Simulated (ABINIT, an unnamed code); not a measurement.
# SnSe2 (P-3m1): one start, several treatments of the self-energy, part 2 of 2

How much does the gap of SnSe2 (P-3m1) depend on the approximation to the self-energy?

ABINIT 10.8.3; PBE and many-body steps on it, plane waves. Known limits of the many-body steps: not at the basis limit; no spin-orbit coupling; coarse k mesh.

So far. Step 4 (G0W0, Godby-Needs plasmon pole): The gap on the mesh goes from 1.10 eV to 1.70 eV, a correction of +0.60 eV. Step 5 (G0W0, von der Linden-Horsch plasmon pole): Against G0W0 in ABINIT (3×3×2 mesh, 237 bands, screening to 176.9 eV, Godby-Needs plasmon pole), the gap moves by +0.090 eV.

## (6) G0W0, Hybertsen-Louie plasmon pole

Level of this step: G0W0 on PBE, plane waves, norm-conserving pseudopotentials (ABINIT).

Contents of run.abi:

```
acell 3*1.0 Angstrom
rprim 
  3.810999999987 0.000000000003 0.000000000000
  -1.905499999996 3.300422813810 0.000000000000
  0.000000000000 0.000000000000 6.136000000000
ntypat 2
znucl 50 34
natom 3
typat 1 2 2
xred 
  0.000000000000 0.000000000000 0.000000000000
  0.333333333333 0.666666666667 0.249000000000
  0.666666666667 0.333333333333 0.751000000000
pp_dirpath "pseudos"
pseudos "Sn.upf, Se.upf"
ecut 48
ngkpt 3 3 2
nshiftk 1
shiftk 0 0 0
kptopt 1
chksymbreak 0
istwfk *1
occopt 1
irdwfk 1
optdriver 4
nband 237
gwcalctyp 0
ecutsigx 48
symsigma 1
nkptgw 1
kptgw 
  0.0000000000 0.0000000000 0.0000000000
bdgw 
  33 37
ecuteps 6.5
irdscr 1
ppmodel 2
indata_prefix "in"
outdata_prefix "out"
tmpdata_prefix "tmp"
```

The run is started by

```bash
OMP_NUM_THREADS=1 mpirun -n 8 abinit run.abi > log
```

Numbers of over 12 decimals in the logs are rounded to 6 here.

The log of the run:

```text
.Version 10.8.3 of ABINIT. v10.8.2 released Aug 2026.

 Symmetries : space group P-3 m 1 (#164); Bravais hP (primitive hexag.)
[... echo of the input left out ...]
== DATASET  1 ==================================================================
-   mpi_nproc: 8, omp_nthreads: 1 (-1 if OMP is not activated)

--- !DatasetInfo
iteration_state: {dtset: 1, }
dimensions: {natom: 3, nkpt: 6, mband: 237, nsppol: 1, nspinor: 1, nspden: 1, mpw: 8305, }
cutoff_energies: {ecut:  48.0, pawecutdg:  -1.0, }
[...]
35   5.637 -14.683 -16.739   0.924   0.869  -0.151 -15.666  -0.983   4.654
       36   6.737 -13.871 -10.050  -4.148   0.876  -0.142 -14.157  -0.285   6.451
       37   8.603 -11.502  -7.047  -4.820   0.878  -0.139 -11.823  -0.321   8.282

== END DATASET(S) ==============================================================
================================================================================

 -outvars: echo values of variables after computation  --------
           etotal      0.0000000000E+00
            nband         237
             nkpt           6
          spgroup         164
 [... the other variables as echoed above ...]

 Calculation completed.
```

Numbers from this step:

```yaml
g0w0_gap_on_the_points_computed: 1.797 eV
starting_gap_on_the_mesh: 1.100 eV
k_of_the_valence_top: 0, 0, 0
k_of_the_conduction_bottom: 0, 0, 0
least_direct_g0w0_gap_on_the_computed_points: 1.797 eV
```

Against G0W0 in ABINIT (3×3×2 mesh, 237 bands, screening to 176.9 eV, Godby-Needs plasmon pole), the gap moves by +0.097 eV.

## (7) One-shot Hartree-Fock

This step: one-shot Hartree-Fock on PBE, plane waves, norm-conserving pseudopotentials.

Changes to run.abi since step 6:

```diff
@@ -25,4 +25,4 @@
 optdriver 4
-nband 237
-gwcalctyp 0
+nband 39
+gwcalctyp 5
 ecutsigx 48
@@ -34,5 +34,4 @@
   33 37
-ecuteps 6.5
-irdscr 1
-ppmodel 2
+ixc_sigma 40
+fftgw 31
 indata_prefix "in"
```

The log of the run:

```text
.Version 10.8.3 of ABINIT. v10.8.2 released Aug 2026.

 Symmetries : space group P-3 m 1 (#164); Bravais hP (primitive hexag.)
[... echo of the input left out ...]
== DATASET  1 ==================================================================
-   mpi_nproc: 8, omp_nthreads: 1 (-1 if OMP is not activated)

--- !DatasetInfo
iteration_state: {dtset: 1, }
dimensions: {natom: 3, nkpt: 6, mband: 39, nsppol: 1, nspinor: 1, nspden: 1, mpw: 8305, }
cutoff_energies: {ecut:  48.0, pawecutdg:  -1.0, }
[...]
35   5.637 -14.683 -16.739   0.000   1.000   0.000 -16.739  -2.056   3.581
       36   6.737 -13.871 -10.050   0.000   1.000   0.000 -10.050   3.822  10.558
       37   8.603 -11.502  -7.047   0.000   1.000   0.000  -7.047   4.455  13.058

== END DATASET(S) ==============================================================
================================================================================

 -outvars: echo values of variables after computation  --------
           etotal      0.0000000000E+00
            nband          39
             nkpt           6
          spgroup         164
 [... the other variables as echoed above ...]

 Calculation completed.
```

Numbers from this step:

```
quasiparticle gap on the points computed              : 6.977 eV
starting gap on the mesh                              : 1.100 eV
k of the valence top                                  : 0, 0, 0
k of the conduction bottom                            : 0, 0, 0
least direct quasiparticle gap on the computed points : 6.977 eV
```

Against G0W0 in ABINIT (3×3×2 mesh, 237 bands, screening to 176.9 eV, Godby-Needs plasmon pole), the gap moves by +5.277 eV.

## (8) Side by side

| run | mesh | bands | screening cutoff (eV) | DFT gap (eV) | gap on the mesh (eV) | direct (eV) | ε∞ used |
| --- | --- | --- | --- | --- | --- | --- | --- |
| G0W0, Godby-Needs plasmon pole | 3×3×2 | 237 | 176.9 | 1.100 | 1.700 | 1.700 | 19.57 |
| G0W0, von der Linden-Horsch plasmon pole | 3×3×2 | 237 | 176.9 | 1.100 | 1.790 | 1.790 | 19.57 |
| G0W0, Hybertsen-Louie plasmon pole | 3×3×2 | 237 | 176.9 | 1.100 | 1.797 | 1.797 | 19.57 |
| one-shot Hartree-Fock | 3×3×2 | - | - | 1.100 | 6.977 | 6.977 | - |

## (9) Results

| Quantity | Value |
| --- | --- |
| G0W0, Godby-Needs plasmon pole | 1.700 eV |
| G0W0, von der Linden-Horsch plasmon pole | 1.790 eV |
| G0W0, Hybertsen-Louie plasmon pole | 1.797 eV |
| one-shot Hartree-Fock | 6.977 eV |
| known limits | not at the basis limit; no spin-orbit coupling; coarse k mesh |

G0W0, von der Linden-Horsch plasmon pole: +0.090 eV against G0W0, Godby-Needs plasmon pole. G0W0, Hybertsen-Louie plasmon pole: +0.097 eV against G0W0, Godby-Needs plasmon pole. One-shot Hartree-Fock: +5.277 eV against G0W0, Godby-Needs plasmon pole. Bare exchange alone opens the gap to 6.98 eV; against G0W0, correlation takes back 5.28 eV. Against experiment, by G0W0, Godby-Needs plasmon pole: the gap of 1.70 eV lies +0.49 eV from the measured 1.21 ± 0.04 eV (electronic, 77.6 K, 2018); the gap of 1.70 eV lies +0.70 eV from the measured 1 eV (indirect, quoted 2018); the direct gap of 1.70 eV lies +0.49 eV from the measured 1.207 eV (exciton, 300 K, 2021). An exciton line or allowed optical edge lies below the quasiparticle gap by the binding energy; a forbidden edge can push the onset above it. These are gaps on the mesh, at modest bands and cutoff. The calculation has static nuclei and no excitons; a measured gap holds zero-point and thermal motion, which mostly lowers it. Bands and cutoff are finite, so the gap is not at the basis limit. The miss can reach some tenths of an eV and take either sign; the mesh is an error of its own. In the G0W0 runs levels were corrected at 1 k point alone, so a gap called «on the mesh» is the least over those, and an edge elsewhere would be missed. A denser mesh or path gives a starting gap of 0.75 eV: the GW mesh misses a band edge, so its gaps are not the fundamental one. The 3×3×2 mesh is coarse for this cell, which bears on the long-range parts of exchange and screening. The many-body steps are scalar-relativistic: spin-orbit coupling is not in them.

[Paths, hosts, dates, memory and timing lines, banners, echoed tables and standing remarks are left out of the program output.]

[Logs are printed without paths, hosts, clocks, repeated set-up lines and the standing remarks that a program may print on its own settings, such as how far it seeks lower states.]

[Runs of the session that timed out or met a known fault of the program may be left out.]

[Hosts, paths, dates, database ids (printed as entryN), source tags and the programs' standing remarks are cut or masked in the printed files.]

[G0W0 gaps are taken among the corrected bands and points alone; a level outside them can change the order at an edge.]

[Where the unnamed code stands beside ABINIT at settings called matched, ABINIT's density can come from a denser mesh and the files from another edition; pairs whose starting gaps differed by over 0.03 eV were left out, so agreement reads better than it is.]
